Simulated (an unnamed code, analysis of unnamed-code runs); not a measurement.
# Migration in CsAuF4 (Immm): H transfer from F to F, charge +1

Aim: the barrier of one jump in CsAuF4 (Immm) at charge +1: H transfer from F to F. The model is a cell of 48 host atoms with 1 H put in; H is the atom that moves.

Main program and level: unnamed code; plane-wave PAW DFT, LDA; relaxation of all atoms of a defect supercell at fixed charge in a uniform background.

## (1) The starting structure

The cell holds 49 atoms: 8 Cs, 8 Au, 32 F and 1 H. Cell: a = 8.246 Å, b = 8.246 Å, c = 12.315 Å, α = 90.0°, β = 90.0°, γ = 77.1°. It derives from CsAuF4 (space group Immm). Nearest the centre at fractional (0.427, 0.427, 0.423): H49 at 0.38 Å, Au12 at 1.33 Å, F17 at 1.35 Å, F24 at 1.35 Å, F39 at 2.78 Å, F38 at 2.78 Å, Cs5 at 2.86 Å, F36 at 3.00 Å. The cell carries charge +1.

The cell's shortest repeat is 8.2 Å.

## (2) Relaxation of the start point, charge +1

The ends come first: from an unrelaxed start the top is counted from too high an energy, and the barrier comes out too low. Small random displacements break the symmetry of the ideal sites, so that the defect can distort if it gains by it. The charge of +1 is set by the electron count, and a uniform background keeps the cell neutral.

Contents of qp1.start/input.yaml:

```yaml
crystal:
  lattice:
    - [5.13939237, 6.44830511, 0.0]
    - [-5.13939237, 6.44830511, 0.0]
    - [0.0, 0.0, 12.31535296]
  atoms:
    - { symbol: Cs, position: [0.25, 0.25, 0.71665769] }
    - { symbol: Cs, position: [0.25, 0.75, 0.21665769] }
    - { symbol: Cs, position: [0.75, 0.25, 0.21665769] }
    - { symbol: Cs, position: [0.75, 0.75, 0.71665769] }
    - { symbol: Cs, position: [0.25, 0.25, 0.28334231] }
    - { symbol: Cs, position: [0.25, 0.75, 0.78334231] }
    - { symbol: Cs, position: [0.75, 0.25, 0.78334231] }
    - { symbol: Cs, position: [0.75, 0.75, 0.28334231] }
    - { symbol: Au, position: [0.0, 0.0, 0.5] }
    - { symbol: Au, position: [0.0, 0.5, 0.0] }
    - { symbol: Au, position: [0.5, 0.0, 0.0] }
    - { symbol: Au, position: [0.5, 0.5, 0.5] }
    - { symbol: Au, position: [0.0, 0.0, 0.0] }
    - { symbol: Au, position: [0.0, 0.5, 0.5] }
    - { symbol: Au, position: [0.5, 0.0, 0.5] }
    - { symbol: Au, position: [0.5, 0.5, 0.0] }
    - { symbol: F, position: [0.35190817, 0.35190817, 0.5] }
    - { symbol: F, position: [0.35190817, 0.85190817, 0.0] }
    - { symbol: F, position: [0.85190817, 0.35190817, 0.0] }
    - { symbol: F, position: [0.85190817, 0.85190817, 0.5] }
    - { symbol: F, position: [0.0, 0.0, 0.34432237] }
    - { symbol: F, position: [0.0, 0.5, 0.84432237] }
    - { symbol: F, position: [0.5, 0.0, 0.84432237] }
    - { symbol: F, position: [0.5, 0.5, 0.34432237] }
    - { symbol: F, position: [0.39729251, 0.39729251, 0.88746941] }
    - { symbol: F, position: [0.39729251, 0.89729251, 0.38746941] }
    - { symbol: F, position: [0.89729251, 0.39729251, 0.38746941] }
    - { symbol: F, position: [0.89729251, 0.89729251, 0.88746941] }
    - { symbol: F, position: [0.39729251, 0.39729251, 0.11253059] }
    - { symbol: F, position: [0.39729251, 0.89729251, 0.61253059] }
    - { symbol: F, position: [0.89729251, 0.39729251, 0.61253059] }
    - { symbol: F, position: [0.89729251, 0.89729251, 0.11253059] }
    - { symbol: F, position: [0.14809183, 0.14809183, 0.5] }
    - { symbol: F, position: [0.14809183, 0.64809183, 0.0] }
    - { symbol: F, position: [0.64809183, 0.14809183, 0.0] }
    - { symbol: F, position: [0.64809183, 0.64809183, 0.5] }
    - { symbol: F, position: [0.10270749, 0.10270749, 0.88746941] }
    - { symbol: F, position: [0.10270749, 0.60270749, 0.38746941] }
    - { symbol: F, position: [0.60270749, 0.10270749, 0.38746941] }
    - { symbol: F, position: [0.60270749, 0.60270749, 0.88746941] }
    - { symbol: F, position: [0.0, 0.0, 0.65567763] }
    - { symbol: F, position: [0.0, 0.5, 0.15567763] }
    - { symbol: F, position: [0.5, 0.0, 0.15567763] }
    - { symbol: F, position: [0.5, 0.5, 0.65567763] }
    - { symbol: F, position: [0.10270749, 0.10270749, 0.11253059] }
    - { symbol: F, position: [0.10270749, 0.60270749, 0.61253059] }
    - { symbol: F, position: [0.60270749, 0.10270749, 0.61253059] }
    - { symbol: F, position: [0.60270749, 0.60270749, 0.11253059] }
    - { symbol: H, position: [0.44788, 0.44788, 0.4015] }
total_charge: 1
basis:
  ecutwfc: 420
  xc_grid: 2
hamiltonian:
  xc: lda
kpoints:
  mp_grid: { grid: [1, 1, 1] }
scf:
  occupations: { method: fixed }
  max_iter: 150
output:
  forces: true
relax:
  f_tol: 0.02
  max_steps: 70
  random_displacement: { amplitude: 0.03, seed: 9504 }
```

Run with:

```console
dft run input.yaml --threads 4 --pin off --max-ram 7536MiB --backend cpu --events-out ev --progress --plain --runs-dir out
```

Numbers of over 12 decimals in the logs are rounded to 6 here.

The program printed:

```text
[... repeated set-up lines and file paths are left out, and long positions are rounded to six places ...]
The last accepted step is kept in <dir> (removed where the run ends without a failure and the disk answers)
Engine: dft, x86_64-unknown-linux-gnu
Pseudopotentials: kind: paw
Pseudopotential: Cs, paw, valence charge 9, recommended cutoff 420 eV (normal), Cs.paw
Pseudopotential: Au, paw, valence charge 19, recommended cutoff 420 eV (normal), Au.paw
Pseudopotential: F, paw, valence charge 7, recommended cutoff 420 eV (normal), F.paw
Pseudopotential: H, paw, valence charge 1, recommended cutoff 420 eV (normal), H.paw
Functional definition: SPW92
  exchange = slater_x
  correlation = pw_c
Crystal: 49 atoms, lattice volume = 816.271 Å³
Basis set: ecut = 420 eV, 15981 PW (Γ), exchange–correlation on 120×120×180 points (8 copies of the dense FFT grid, shifted against one another)
Bands: 273, of which v1, the nominal top of the filled ones, is band 224 counted from 1 (223 counted from 0)
Symmetry: 1 space group operations
k-points: 1
Non-local potential: Cs, projectors of the file, l = 0: 3, l = 1: 2, l = 2: 2, l = 3: 2
Non-local potential: Au, projectors of the file, l = 0: 3, l = 1: 2, l = 2: 2, l = 3: 1
Non-local potential: F, projectors of the file, l = 0: 2, l = 1: 2, l = 2: 1
Non-local potential: H, projectors of the file, l = 0: 2, l = 1: 1
PAW form: soft (Blöchl's): semilocal exchange-correlation on the pseudo side does not see the compensation charge
PAW frozen core: Cs, regenerated for the run's functional, and the local potential with it (the file was generated under x = pbe(κ = 0.804, μ = 0.219515), c = pbe(β = 0.066725))
PAW frozen core: Au, regenerated for the run's functional, and the local potential with it (the file was generated under x = pbe(κ = 0.804, μ = 0.219515), c = pbe(β = 0.066725))
PAW frozen core: F, regenerated for the run's functional, and the local potential with it (the file was generated under x = pbe(κ = 0.804, μ = 0.219515), c = pbe(β = 0.066725))
PAW one-centre angular grid: Cs, 194 points (default); XC on 64 Gauss nodes
PAW one-centre angular grid: Au, 590 points (default); XC on 64 Gauss nodes
PAW one-centre angular grid: F, 110 points (default); XC on 64 Gauss nodes
PAW one-centre angular grid: H, 110 points (default); XC on 64 Gauss nodes
Initial density: superposition of atomic densities (neutral atoms scaled as one to the charged cell's electrons: chi_scale 0, normalization atom), corrected by the library's trained network
Initial wavefunctions: pseudopotential atomic-orbital guess
Functional: x = slater, c = lda
SCF iter   1: F=—  HF=-172372.853491 eV  |F-HF|=—  |Δ(HF+E_count)|=         —  Δρ=1.64e-2  dr2=2.10e0  ethr=1.77e-3  ⟨swp⟩=5.0  Hψ=910  notcnv=0  defer=46
preconditioner: auto → Resta (q_TF=auto, 2.469 Å⁻¹)  ε∞=4.1  [insulator: Δε(μ)=1.355 eV  Ē_g=14.432 eV  n_scr=200 (ndim 8)  ℏωp=25.5 eV  f_vac=0.085  ε∞_Penn≈4.1]
SCF iter   2: F=—  HF=-172372.342886 eV  |F-HF|=—  |Δ(HF+E_count)|=   5.11e-1  Δρ=6.41e-3  dr2=3.02e-1  ethr=4.70e-4  ⟨swp⟩=3.0  Hψ=499  notcnv=0  defer=41
SCF iter   3: F=—  HF=-172372.274684 eV  |F-HF|=—  |Δ(HF+E_count)|=   6.82e-2  Δρ=2.81e-3  dr2=1.00e-1  ethr=6.75e-5  ⟨swp⟩=3.0  Hψ=426  notcnv=0  defer=47
SCF iter   4: F=—  HF=-172372.244363 eV  |F-HF|=—  |Δ(HF+E_count)|=   3.03e-2  Δρ=1.63e-3  dr2=2.43e-2  ethr=2.24e-5  ⟨swp⟩=3.0  Hψ=526  notcnv=0  defer=46
SCF iter   5: F=—  HF=-172372.238120 eV  |F-HF|=—  |Δ(HF+E_count)|=   6.24e-3  Δρ=7.34e-4  dr2=3.85e-3  ethr=5.43e-6  ⟨swp⟩=3.0  Hψ=428  notcnv=0  defer=47
SCF iter   6: F=—  HF=-172372.239335 eV  |F-HF|=—  |Δ(HF+E_count)|=   1.22e-3  Δρ=2.17e-4  dr2=8.31e-4  ethr=8.60e-7  ⟨swp⟩=3.0  Hψ=426  notcnv=0  defer=43
SCF iter   7: F=—  HF=-172372.239229 eV  |F-HF|=—  |Δ(HF+E_count)|=   1.07e-4  Δρ=2.22e-4  dr2=5.03e-4  ethr=1.86e-7  ⟨swp⟩=2.0  Hψ=438  notcnv=0  defer=42
SCF iter   8: F=—  HF=-172372.239167 eV  |F-HF|=—  |Δ(HF+E_count)|=   6.21e-5  Δρ=5.44e-5  dr2=4.66e-5  ethr=1.12e-7  ⟨swp⟩=2.0  Hψ=423  notcnv=0  defer=43
SCF iter   9: F=—  HF=-172372.239161 eV  |F-HF|=—  |Δ(HF+E_count)|=   5.07e-6  Δρ=3.48e-5  dr2=1.25e-5  ethr=1.04e-8  ⟨swp⟩=2.0  Hψ=425  notcnv=0  defer=43
SCF iter  10: F=-172372.239158 eV  HF=-172372.239160 eV  |F-HF|=1.91e-6  |Δ(HF+E_count)|=   1.48e-6  Δρ=1.58e-5  dr2=2.72e-6  ethr=2.23e-9  ⟨swp⟩=4.0  Hψ=800  notcnv=0
SCF 1 converged in 10 iterations: F = -172372.239158 eV  dr2 = 2.72e-6
  greatest PAW one-centre occupation: 1.003 electrons in one spin orbital (limit 2), on the Au atom at site 15 (counted from 0), in its partial waves of l = 0
relax step   1: F+E_penalty+E_count = -172372.23915808 eV  Δ(F+E_penalty+E_count) = +0.000e0 eV  max|allowed force component| = 1.008e1 eV/Å  Δτ_max = 0.0000 Å  (10 SCF iters, dr2 threshold 1.00e-5 eV, accepted)
[... the SCF cycles and remarks between the steps are left out from here to the last step ...]
relax step   2: F+E_penalty+E_count = -172373.91772460 eV  Δ(F+E_penalty+E_count) = -1.679e0 eV  max|allowed force component| = 3.337e0 eV/Å  Δτ_max = 0.1997 Å  (8 SCF iters, dr2 threshold 1.00e-4 eV, accepted)
relax step   3: F+E_penalty+E_count = -172374.71349863 eV  Δ(F+E_penalty+E_count) = -7.958e-1 eV  max|allowed force component| = 1.684e0 eV/Å  Δτ_max = 0.1914 Å  (6 SCF iters, dr2 threshold 1.00e-4 eV, accepted)
relax step   4: F+E_penalty+E_count = -172375.12528878 eV  Δ(F+E_penalty+E_count) = -4.118e-1 eV  max|allowed force component| = 1.202e0 eV/Å  Δτ_max = 0.1948 Å  (6 SCF iters, dr2 threshold 1.00e-4 eV, accepted)
relax step   5: F+E_penalty+E_count = -172375.25617223 eV  Δ(F+E_penalty+E_count) = -1.309e-1 eV  max|allowed force component| = 3.249e-1 eV/Å  Δτ_max = 0.2000 Å  (6 SCF iters, dr2 threshold 1.00e-4 eV, accepted)
relax step   6: F+E_penalty+E_count = -172375.28146361 eV  Δ(F+E_penalty+E_count) = -2.529e-2 eV  max|allowed force component| = 2.059e-1 eV/Å  Δτ_max = 0.0672 Å  (7 SCF iters, dr2 threshold 7.71e-6 eV, accepted)
relax step   7: F+E_penalty+E_count = -172375.29464166 eV  Δ(F+E_penalty+E_count) = -1.318e-2 eV  max|allowed force component| = 2.320e-1 eV/Å  Δτ_max = 0.1005 Å  (8 SCF iters, dr2 threshold 3.10e-6 eV, accepted)
relax step   8: F+E_penalty+E_count = -172375.28847670 eV  Δ(F+E_penalty+E_count) = +6.165e-3 eV  max|allowed force component| = 3.653e-1 eV/Å  Δτ_max = 0.0823 Å  (6 SCF iters, dr2 threshold 2.16e-5 eV, rejected (line search))
relax step   9: F+E_penalty+E_count = -172375.30357575 eV  Δ(F+E_penalty+E_count) = -8.934e-3 eV  max|allowed force component| = 1.057e-1 eV/Å  Δτ_max = 0.0401 Å  (9 SCF iters, accepted)
relax step  10: F+E_penalty+E_count = -172375.31180639 eV  Δ(F+E_penalty+E_count) = -8.231e-3 eV  max|allowed force component| = 1.739e-1 eV/Å  Δτ_max = 0.0681 Å  (7 SCF iters, dr2 threshold 2.32e-6 eV, accepted)
relax step  11: F+E_penalty+E_count = -172375.09197703 eV  Δ(F+E_penalty+E_count) = +2.198e-1 eV  max|allowed force component| = 3.811e0 eV/Å  Δτ_max = 0.1425 Å  (8 SCF iters, dr2 threshold 6.27e-6 eV, rejected (line search))
relax step  12: F+E_penalty+E_count = -172375.31577513 eV  Δ(F+E_penalty+E_count) = -3.969e-3 eV  max|allowed force component| = 6.807e-2 eV/Å  Δτ_max = 0.0713 Å  (10 SCF iters, accepted)
relax step  13: F+E_penalty+E_count = -172375.31693565 eV  Δ(F+E_penalty+E_count) = -1.161e-3 eV  max|allowed force component| = 4.720e-2 eV/Å  Δτ_max = 0.0263 Å  (7 SCF iters, dr2 threshold 7.10e-7 eV, accepted)
relax step  14: F+E_penalty+E_count = -172375.31732550 eV  Δ(F+E_penalty+E_count) = -3.898e-4 eV  max|allowed force component| = 4.723e-2 eV/Å  Δτ_max = 0.0204 Å  (7 SCF iters, accepted)
relax step  15: F+E_penalty+E_count = -172375.31768432 eV  Δ(F+E_penalty+E_count) = -3.588e-4 eV  max|allowed force component| = 1.981e-2 eV/Å  Δτ_max = 0.0247 Å  (7 SCF iters, dr2 threshold 1.07e-6 eV, accepted)
iter 1 solved again at ethr=1.64e-11 eV; its pass at ethr=3.10e-3 eV (dr2=7.33e-8 eV) is discarded
SCF iter   1: F=—  HF=-172375.317684 eV  |F-HF|=—  |Δ(HF+E_count)|=         —  Δρ=2.95e-6  dr2=7.31e-8  ethr=1.64e-11  ⟨swp⟩=1.0  Hψ=606  notcnv=0  defer=41
SCF iter   2: F=-172375.317684 eV  HF=-172375.317684 eV  |F-HF|=1.23e-8  |Δ(HF+E_count)|=   7.60e-9  Δρ=1.46e-6  dr2=3.01e-8  ethr=1.63e-11  ⟨swp⟩=4.0  Hψ=708  notcnv=0
SCF 16 converged in 2 iterations: F = -172375.317684 eV  dr2 = 3.01e-8
relax step  16: F+E_penalty+E_count = -172375.31768433 eV  Δ(F+E_penalty+E_count) = -1.505e-8 eV  max|allowed force component| = 1.984e-2 eV/Å  Δτ_max = 0.0000 Å  (2 SCF iters, accepted)
SCF converged after 2 iterations
Free energy (F): -172375.317684 eV
Harris-Foulkes:  -172375.317684 eV  (|F-HF|=1.23e-8)
Internal energy: -172375.317684 eV  (E = F + TS)
E sigma→0 (E₀):  -172375.317684 eV
Fermi energy:    4.740900 eV
--- Per-component energies (eV) ---
  E_band       = -5060.314815
  E_kinetic    = 12497.020292
  E_local      = -50514.296821  (includes V_loc(G=0)·N_el)
  E_nonlocal   = 3334.095096
  E_hartree    = 20635.057652
  E_xc         = -5673.741495
  E_vxc        = -6420.096582  (∫ρ·V_xc dr)
  E_paw        = -120584.771745  (= ΣΔE_a)
  E_vpaw       = -5227.224895  (= ΣTr[D̂ρ^β])
  E_aug_tail   = 0.069284  (compensation charges beyond the density's cutoff)
  E_ewald      = -32078.720192
  E_core_change = 9.970246  (= ΣΔE_core)
  E_smearing   = -0.000000  (= −TS)
  E_closure    = -0.000000  (closes the sum)
  E_deformation_potential = 13.891303  (in the stress; not in F)
  Σ components = -172375.317684   (vs F -172375.317684, Δ=0.00e0)
--- Forces (eV/Å), atoms counted from 1 ---
  atom   1  Cs    -0.00119607    -0.00088969    -0.00116804
  atom   2  Cs     0.00189586     0.00062349    -0.00019354
  [... 2 atoms left out ...]
  atom   5  Cs    -0.00354611     0.00954565     0.00984572
  [... 6 atoms left out ...]
  atom  12  Au    -0.00553735    -0.01984296    -0.01760178
  [... 1 atom left out ...]
  atom  14  Au     0.00052338     0.00045570     0.00063819
  [... 2 atoms left out ...]
  atom  17  F      0.00079865     0.00039131    -0.00121751
  [... 6 atoms left out ...]
  atom  24  F      0.00124244    -0.00005905    -0.00060065
  [... 11 atoms left out ...]
  atom  36  F      0.00066295     0.00808317    -0.00205577
  [... 1 atom left out ...]
  atom  38  F      0.00084287    -0.00105181     0.00025687
  atom  39  F     -0.00327484    -0.00202598     0.00054138
  [... 4 atoms left out ...]
  atom  44  F      0.00122130     0.00190419     0.00535334
  [... 4 atoms left out ...]
  atom  49  H     -0.00071570     0.00893674     0.00767663
  max |Σ_I F_I| component: 3.19e-5 eV/Å
--- Relaxed structure (16 steps of the walk, 14 accepted, 0 SCFs on fresh bases) ---
  F+E_penalty+E_count = -172375.31768433 eV   max|allowed force component| = 1.984e-2 eV/Å
  atoms:
    - { symbol: Cs, position: [0.246229, 0.245786, 0.722351] }
    - { symbol: Cs, position: [0.247739, 0.751384, 0.211150] }
    [... 2 atoms left out ...]
    - { symbol: Cs, position: [0.233471, 0.233145, 0.269384] }
    [... 6 atoms left out ...]
    - { symbol: Au, position: [0.520522, 0.518482, 0.514238] }
    [... 1 atom left out ...]
    - { symbol: Au, position: [0.003373, 0.495332, 0.498184] }
    [... 2 atoms left out ...]
    - { symbol: F, position: [0.358451, 0.373743, 0.491434] }
    [... 6 atoms left out ...]
    - { symbol: F, position: [0.479408, 0.487096, 0.358052] }
    [... 11 atoms left out ...]
    - { symbol: F, position: [0.673451, 0.656308, 0.507675] }
    [... 1 atom left out ...]
    - { symbol: F, position: [0.117615, 0.579972, 0.382556] }
    - { symbol: F, position: [0.571258, 0.125075, 0.382158] }
    [... 4 atoms left out ...]
    - { symbol: F, position: [0.532500, 0.526269, 0.667347] }
    [... 4 atoms left out ...]
    - { symbol: H, position: [0.385516, 0.404792, 0.407273] }
```

Run time: 53 s. Hardware: 4 threads of Intel Xeon Platinum 8488C (Sapphire Rapids), shared host; peak memory 0.95 GiB.

Step by step:

| step | energy less that of the first step (eV) | largest force component (eV/Å) |
| --- | --- | --- |
| 1 | 0.0000 | 10.0819 |
| 2 | -1.6786 | 3.3371 |
| 3 | -2.4743 | 1.6842 |
| 4 | -2.8861 | 1.2022 |
| 5 | -3.0170 | 0.3249 |
| 6 | -3.0423 | 0.2059 |
| 7 | -3.0555 | 0.2320 |
| 8 | -3.0493 | 0.3653 |
| 9 | -3.0644 | 0.1057 |
| 10 | -3.0726 | 0.1739 |
| 11 | -2.8528 | 3.8106 |
| 12 | -3.0766 | 0.0681 |
| 13 | -3.0778 | 0.0472 |
| 14 | -3.0782 | 0.0472 |
| 15 | -3.0785 | 0.0198 |
| 16 | -3.0785 | 0.0198 |

Relaxation steps 8, 11 were tried and not accepted.

The atoms that moved most (Å, from the sites as typed, ahead of the random displacement, the mean shift of all atoms taken out):

```
atom      dx      dy      dz  length
 H49  -0.102  -0.680   0.071   0.691
 F44   0.029   0.379   0.144   0.406
 F47  -0.291   0.065  -0.100   0.314
Au12   0.007   0.252   0.175   0.307
 F39  -0.280  -0.059  -0.065   0.293
 F24  -0.043  -0.216   0.169   0.278
 Cs5  -0.001  -0.215  -0.172   0.275
 F36   0.085   0.217   0.095   0.251
```

Neighbours of H49 at the end:

```csv
atom,distance (Å)
F17,1.102
F24,1.289
Au12,2.078
F38,2.374
F39,2.487
Cs5,2.693
Au14,3.270
F33,3.299
```

Among the atoms that came to bonding distance: F17–H49 1.10 Å (from 1.73).

This step gave:

```
free energy                                                                                       : -172375.3177 eV
r.m.s. move of the farther half of the atoms                                                      : 0.05841 Å
largest move from the ideal geometry of this structure, a common shift of the far atoms taken out : 0.6956 Å
```

The relaxation gained 3.079 eV and ended with a largest force component of 0.020 eV/Å.

[end of part 1 of 2]

[Logs are printed without paths, hosts, clocks, repeated set-up lines and the standing remarks that a program may print on its own settings, such as how far it seeks lower states.]

[Hosts, paths, dates, database ids (printed as entryN), source tags and the programs' standing remarks are cut or masked in the printed files.]
